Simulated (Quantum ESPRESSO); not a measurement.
# Magnetic state of CeO from several starts

Aim: find out which collinear order of CeO costs least.

Program: Quantum ESPRESSO 7.5. Level of theory: PBE with U = 6 eV on Ce f (atomic projectors); plane waves with SSSP 1.3 efficiency PBE potentials, no spin-orbit coupling. Results are calculated unless marked as measured.

Report form: the programs' logs are mostly left out.

## 1. Set-up

Symmetry: Fm-3m, No. 225, cubic system. The conventional cell has a = 4.966 Å, b = 4.966 Å, c = 4.966 Å, α = 90.00°, β = 90.00°, γ = 90.00°. Ce has 6 O at 2.48 Å nearest. Nearest to O lie 6 Ce at 2.48 Å. Farther neighbours and most contacts between anions are not listed.

Structure file:

```cif
data_structure
_symmetry_space_group_name_H-M 'P 1'
_symmetry_Int_Tables_number 1
_cell_length_a 3.5117
_cell_length_b 3.5117
_cell_length_c 3.5117
_cell_angle_alpha 60.000
_cell_angle_beta 60.000
_cell_angle_gamma 60.000
_cell_volume 30.62
loop_
_atom_site_label
_atom_site_type_symbol
_atom_site_fract_x
_atom_site_fract_y
_atom_site_fract_z
_atom_site_occupancy
Ce1 Ce 0.00000 0.00000 0.00000 1
O2 O 0.50000 0.50000 0.50000 1
```

The cell comes from Materials Project 2023-11-01, a database of computed structures, and need not be the stable phase.

## 2. Run 1, typed as ferro +

The signs are those of the starting moments on the seeded atoms, the atoms that are given a moment.

The input, pw.in:

```
&CONTROL
  calculation = 'scf'
  prefix = 'pwscf'
  outdir = './tmp'
  pseudo_dir = './pseudo'
  disk_io = 'nowf'
/
&SYSTEM
  ibrav = 0
  celldm(1) = 8
  nat = 2
  ntyp = 2
  ecutwfc = 55
  ecutrho = 440
  nbnd = 16
  occupations = 'smearing'
  smearing = 'mv'
  degauss = 0.01984463
  nspin = 2
  starting_magnetization(1) = 0.0833
  starting_magnetization(2) = 0
/
&ELECTRONS
  conv_thr = 4d-09
  electron_maxstep = 150
  mixing_beta = 0.3
  startingwfc = 'atomic'
/
ATOMIC_SPECIES
Ce    140.1160 Ce.paw.z_12.atompaw.wentzcovitch.v1.2.upf
O      15.9990 O.pbe-n-kjpaw_psl.0.1.UPF
CELL_PARAMETERS alat
   0.0000000000000    0.5865571568083    0.5865571568083
   0.5865571568083    0.0000000000000    0.5865571568083
   0.5865571568083    0.5865571568083    0.0000000000000
ATOMIC_POSITIONS crystal
Ce      0.0000000000    0.0000000000    0.0000000000
O       0.5000000000    0.5000000000    0.5000000000
K_POINTS automatic
10 10 10 0 0 0
HUBBARD {atomic}
U Ce-4f 6.0000
```

Started as:

```console
OMP_NUM_THREADS=1 mpirun -n 2 pw.x -nk 2 -in pw.in > pw.out
```

Wall time 2 min (2 MPI ranks of Arm Neoverse V1, shared host); peak memory 0.49 GiB; 4 min of CPU time.

Spin moment in the atom's sphere by atom:

```tsv
atom	spin moment in the atom's sphere (μB)
Ce1	0.297
O2	-0.021
```

This step gave:

```
smearing term TS       : 0.02275 eV
magnetization          : 0.33 μB
absolute magnetization : 0.377 μB
final state            : ferromagnetic
```

Spin density in the ac plane of the conventional cell at fractional y = 0.000, with atoms of Ce and O within 0.2 Å of it.

Ten even steps from '0' (-0.03 e/Å³) to '9' (0.41 e/Å³), each cell a mean:
```
84100000000126
41000000000002
10000000000001
00000001000000
00000012100000
00000146210000
00001489621000
00001268410000
00000024100000
00000011000000
10000000000000
21000000000001
62100000000014
96210000000148
```
Columns run along a (5.0 Å), rows up along c (5.0 Å), edges of the conventional cell, whose origin can differ from the input's. Atoms in or near the plane, at fractional coordinates: Ce at (0.00, 0.00), Ce at (0.50, 0.50), O at (0.50, 0.00), O at (0.00, 0.50).

Valence density in the ac plane of the conventional cell at fractional y = 0.000, with atoms of Ce and O within 0.2 Å of it. It is the smooth field of the valence electrons, not physical close to the nuclei.

Ten even steps from '_' (0.1 e/Å³) to '@' (6.2 e/Å³), each cell a mean:
```
::--::____::##%%==____..::::
--::..______::::..______..::
..________________________..
____________________________
..________..::::..__________
++::______::----::..____..==
@@++..__..--::..--::____::%%
%%==____..::::::--::____::##
::..______..::--::..______::
____________....____________
____________________________
::..__________..________..::
--::..____..==++::______::--
..--::____::%%@@++..__..--::
```
Columns run along a (5.0 Å), rows up along c (5.0 Å), edges of the conventional cell, whose origin can differ from the input's. Atoms in or near the plane, at fractional coordinates: Ce at (0.00, 0.00), Ce at (0.50, 0.50), O at (0.50, 0.00), O at (0.00, 0.50).

## 3. Start 2: antiferro q=(0,1/2,1/2) +−

This order needs a doubled cell of 4 atoms. The wavevector q is in fractions of the reciprocal vectors of the crystal's primitive cell, as the cells of these inputs are built from it; moments change sign between cells as cos(2π q·R).

The input, pw.in:

```
&CONTROL
  calculation = 'scf'
  prefix = 'pwscf'
  outdir = './tmp'
  pseudo_dir = './pseudo'
  disk_io = 'nowf'
/
&SYSTEM
  ibrav = 0
  celldm(1) = 8
  nat = 4
  ntyp = 3
  ecutwfc = 55
  ecutrho = 440
  nbnd = 26
  occupations = 'smearing'
  smearing = 'mv'
  degauss = 0.01984463
  nspin = 2
  starting_magnetization(1) = 0.0833
  starting_magnetization(2) = -0.0833
  starting_magnetization(3) = 0
/
&ELECTRONS
  conv_thr = 8d-09
  electron_maxstep = 150
  mixing_beta = 0.3
  startingwfc = 'atomic'
/
ATOMIC_SPECIES
Ce1   140.1160 Ce.paw.z_12.atompaw.wentzcovitch.v1.2.upf
Ce2   140.1160 Ce.paw.z_12.atompaw.wentzcovitch.v1.2.upf
O      15.9990 O.pbe-n-kjpaw_psl.0.1.UPF
CELL_PARAMETERS alat
   0.0000000000000    0.5865571568083    0.5865571568083
   1.1731143136166    0.0000000000000    1.1731143136166
   1.1731143136166    0.5865571568083    0.5865571568083
ATOMIC_POSITIONS crystal
Ce1     0.0000000000    0.0000000000    0.0000000000
Ce2     0.0000000000    0.5000000000    0.0000000000
O       0.5000000000    0.0000000000    0.5000000000
O       0.5000000000    0.5000000000    0.5000000000
K_POINTS automatic
10 5 10 0 0 0
HUBBARD {atomic}
U Ce1-4f 6.0000
U Ce2-4f 6.0000
```

The job ended after 28 min (2 MPI ranks; peak memory 1 GiB; 56 min of CPU time).

Spin moment in the atom's sphere by atom:

```tsv
atom	spin moment in the atom's sphere (μB)
Ce1	0.683
Ce2	-0.619
O3	0.006
O4	-0.015
```

Read from the output:

```
smearing term TS       : 0.07835 eV
magnetization          : 0.059 μB
absolute magnetization : 1.475 μB
final state            : antiferromagnetic
```

Spin density in the ac plane of the conventional cell at fractional y = 0.000, with atoms of Ce and O within 0.2 Å of it.

Ten even steps from '_' (-8.79 × 1e-1 e/Å³) to '@' (9.64 × 1e-1 e/Å³), each cell a mean:
```
@@**++================++++##
**++======================++
++========================++
============================
============================
============--::============
==========--____::==========
==========--..__--==========
============----============
============================
============================
++========================++
##++====================++**
@@##++================++**%%
```
Columns run along a (5.0 Å), rows up along c (5.0 Å), edges of the conventional cell, whose origin can differ from the input's. Atoms in or near the plane, at fractional coordinates: Ce at (0.00, 0.00), Ce at (0.50, 0.50), O at (0.50, 0.00), O at (0.00, 0.50).

Valence density in the ac plane of the conventional cell at fractional y = 0.000, with atoms of Ce and O within 0.2 Å of it. It is the smooth field of the valence electrons, not physical close to the nuclei.

Ten even steps from '_' (0.1 e/Å³) to '@' (6.2 e/Å³), each cell a mean:
```
::--::____::##%%==____..::::
--::..______::::..______..--
..________________________..
____________________________
..________..::::..__________
++::______::----::..____..==
@@++..__..--::..--::____::%%
%%==____..::::::--::____::##
::..______..::--::..______::
____________....____________
____________________________
::..__________..________..::
--::..____..==++::______::--
..--::____::%%@@++..__..--::
```
Columns run along a (5.0 Å), rows up along c (5.0 Å), edges of the conventional cell, whose origin can differ from the input's. Atoms in or near the plane, at fractional coordinates: Ce at (0.00, 0.00), Ce at (0.50, 0.50), O at (0.50, 0.00), O at (0.00, 0.50).

## 4. Start 3: antiferro q=(0,0,1/2) +−

The cell is doubled to 4 atoms to hold this order.

Changes to pw.in since step 3:

```diff
@@ -35,11 +35,11 @@
    0.0000000000000    0.5865571568083    0.5865571568083
-   1.1731143136166    0.0000000000000    1.1731143136166
-   1.1731143136166    0.5865571568083    0.5865571568083
+   0.5865571568083    0.0000000000000    0.5865571568083
+   1.1731143136166    1.1731143136166    0.0000000000000
 ATOMIC_POSITIONS crystal
 Ce1     0.0000000000    0.0000000000    0.0000000000
-Ce2     0.0000000000    0.5000000000    0.0000000000
-O       0.5000000000    0.0000000000    0.5000000000
-O       0.5000000000    0.5000000000    0.5000000000
+Ce2     0.0000000000    0.0000000000    0.5000000000
+O       0.5000000000    0.5000000000    0.2500000000
+O       0.5000000000    0.5000000000    0.7500000000
 K_POINTS automatic
-10 5 10 0 0 0
+10 10 5 0 0 0
 HUBBARD {atomic}
```

Run time: 25 min. Hardware: 2 MPI ranks; peak memory 1 GiB; 50 min of CPU time.

Spin moment in the atom's sphere by atom:

```tsv
atom	spin moment in the atom's sphere (μB)
Ce1	0.745
Ce2	-0.747
O3	-0.002
O4	-0.002
```

This step gave:

```yaml
smearing_term_ts: 0.05064 eV
magnetization: 0.043 μB
absolute_magnetization: 1.85 μB
final_state: antiferromagnetic
```

## 5. Run 4 (no spin polarisation)

The input, pw.in:

```
&CONTROL
  calculation = 'scf'
  prefix = 'pwscf'
  outdir = './tmp'
  pseudo_dir = './pseudo'
  disk_io = 'nowf'
/
&SYSTEM
  ibrav = 0
  celldm(1) = 8
  nat = 2
  ntyp = 2
  ecutwfc = 55
  ecutrho = 440
  nbnd = 15
  occupations = 'smearing'
  smearing = 'mv'
  degauss = 0.01984463
/
&ELECTRONS
  conv_thr = 4d-09
  electron_maxstep = 150
  mixing_beta = 0.3
  startingwfc = 'atomic'
/
ATOMIC_SPECIES
Ce    140.1160 Ce.paw.z_12.atompaw.wentzcovitch.v1.2.upf
O      15.9990 O.pbe-n-kjpaw_psl.0.1.UPF
CELL_PARAMETERS alat
   0.0000000000000    0.5865571568083    0.5865571568083
   0.5865571568083    0.0000000000000    0.5865571568083
   0.5865571568083    0.5865571568083    0.0000000000000
ATOMIC_POSITIONS crystal
Ce      0.0000000000    0.0000000000    0.0000000000
O       0.5000000000    0.5000000000    0.5000000000
K_POINTS automatic
10 10 10 0 0 0
HUBBARD {atomic}
U Ce-4f 6.0000
```

Wall time 4.5 min (2 MPI ranks); peak memory 0.45 GiB.

Residual by cycle:

cycle, log10 residual and a bar from the least value:
```
        1        1.1 ##############################
       15       -1.5 ####
       28       -1.8 ##
       42       -1.8 ##
       55       -1.8 ##
       69       -1.6 ###
       82       -0.9 ##########
       96       -0.7 ############
      109       -1.3 #######
      123       -1.9 
      136        0.8 ###########################
      150       -1.0 #########
```

The run stopped without converging, so none of its numbers is a property of the system.

After 150 cycles the residual stands at 0.093, against 0.041 at cycle 76 and a least value of 0.0060. The cap of 150 cycles in the input ended the loop.

## 6. A faulty input

As a test, an input with a fault in it is run.

The input, pw.in:

```
&CONTROL
  calculation = 'scf'
  prefix = 'pwscf'
  outdir = './tmp'
  pseudo_dir = './pseudo'
  disk_io = 'nowf'
/
&SYSTEM
  ibrav = 0
  nat = 2
  ntyp = 2
  ecutwfc = 55
  ecutrho = 82
  nbnd = 16
  occupations = 'smearing'
  smearing = 'mv'
  degauss = 0.01984463
  nspin = 2
  starting_magnetization(1) = 0.0833
  starting_magnetization(2) = 0
/
&ELECTRONS
  conv_thr = 4d-09
  electron_maxstep = 75
  mixing_beta = 0.3
  startingwfc = 'atomic'
/
ATOMIC_SPECIES
Ce    140.1160 Ce.paw.z_12.atompaw.wentzcovitch.v1.2.upf
O      15.9990 O.pbe-n-kjpaw_psl.0.1.UPF
CELL_PARAMETERS angstrom
   0.0000000000    2.4831414422    2.4831414422
   2.4831414422    0.0000000000    2.4831414422
   2.4831414422    2.4831414422    0.0000000000
ATOMIC_POSITIONS crystal
Ce      0.0000000000    0.0000000000    0.0000000000
O       0.5000000000    0.5000000000    0.5000000000
K_POINTS automatic
10 10 10 0 0 0
HUBBARD {atomic}
U Ce-4f 6.0000
```

The job ended after 65 s (2 MPI ranks; peak memory 0.25 GiB).

The run converged, but its input is faulty, so its numbers are not to be trusted.

The fault in the input: a density cutoff far too low.

Side by side:

```tsv
quantity	this run	same start on sound input	difference
largest moment (μB)	0.29862	0.29712	0.00151
magnetization (μB)	0.332	0.33	0.00200
absolute magnetization (μB)	0.379	0.377	0.00200
```

## 7. The states side by side

An order is kept where moments of 0.15 μB or more survive with the typed signs; meshes match where a doubled cell samples the same k points as the first cell.

Orders:

```tsv
start	final state	typed order kept	energy over the lowest (meV a seeded atom)	largest site moment (μB)	net moment (μB a cell of the first run)	mesh matched	CPU time (s)
ferro +	ferromagnetic	yes	129.1	0.2971	0.3296	yes	241.2
antiferro q=(0,1/2,1/2) +-	antiferromagnetic	yes	69.39	0.6827	0.02951	yes	3373
antiferro q=(0,0,1/2) +-	antiferromagnetic	yes	0	0.7471	0.02154	yes	3029
```

## 8. Fillings of the first corrected shells

```tsv
start	type	spin	occupation numbers
ferro +	Ce	up	0.016 0.016 0.016 0.161 0.161 0.161 0.161
ferro +	Ce	down	0.017 0.017 0.017 0.043 0.043 0.043 0.182
antiferro q=(0,1/2,1/2) +-	Ce1	up	0.014 0.014 0.015 0.036 0.278 0.283 0.283
antiferro q=(0,1/2,1/2) +-	Ce1	down	0.012 0.012 0.012 0.029 0.031 0.031 0.031
antiferro q=(0,1/2,1/2) +-	Ce2	up	0.013 0.013 0.013 0.031 0.033 0.033 0.034
antiferro q=(0,1/2,1/2) +-	Ce2	down	0.016 0.016 0.016 0.174 0.222 0.224 0.224
antiferro q=(0,0,1/2) +-	Ce1	up	0.013 0.013 0.014 0.039 0.286 0.286 0.294
antiferro q=(0,0,1/2) +-	Ce1	down	0.012 0.013 0.013 0.024 0.029 0.029 0.031
antiferro q=(0,0,1/2) +-	Ce2	up	0.012 0.012 0.012 0.021 0.028 0.028 0.032
antiferro q=(0,0,1/2) +-	Ce2	down	0.012 0.012 0.012 0.030 0.294 0.313 0.313
```

## 9. What came out

| Property | Result |
| --- | --- |
| moments, largest by run | 0.297, 0.683, 0.747 μB |
| spread of the energies of the runs with moments | 129 meV a seeded atom |

In words: Under a U these runs seem to end in unlike orbital states: the fillings of their corrected shells differ, or their energies lie too far apart for exchange alone. The differences are then no exchange energies, and the ranking says little of the magnetic order. Seeding all runs from one set of occupation matrices is the usual remedy. Open 4f shells have many stationary orbital fillings, so the state need not be the lowest, and spin-only moments miss the orbital part. The smearing is not Fermi–Dirac, so its width is no temperature.

[Logs and program files are shortened in this print: banners, set-up blocks, solver, clock and traceback lines can be left out without a mark of their own.]

[Logs are printed without paths, hosts, clocks, repeated set-up lines and the standing remarks that a program may print on its own settings, such as how far it seeks lower states.]

[Hosts, paths, dates, database ids (printed as entryN), source tags and the programs' standing remarks are cut or masked in the printed files.]

[Where a cell is said to come from a database of computed structures, the database is the Materials Project.]
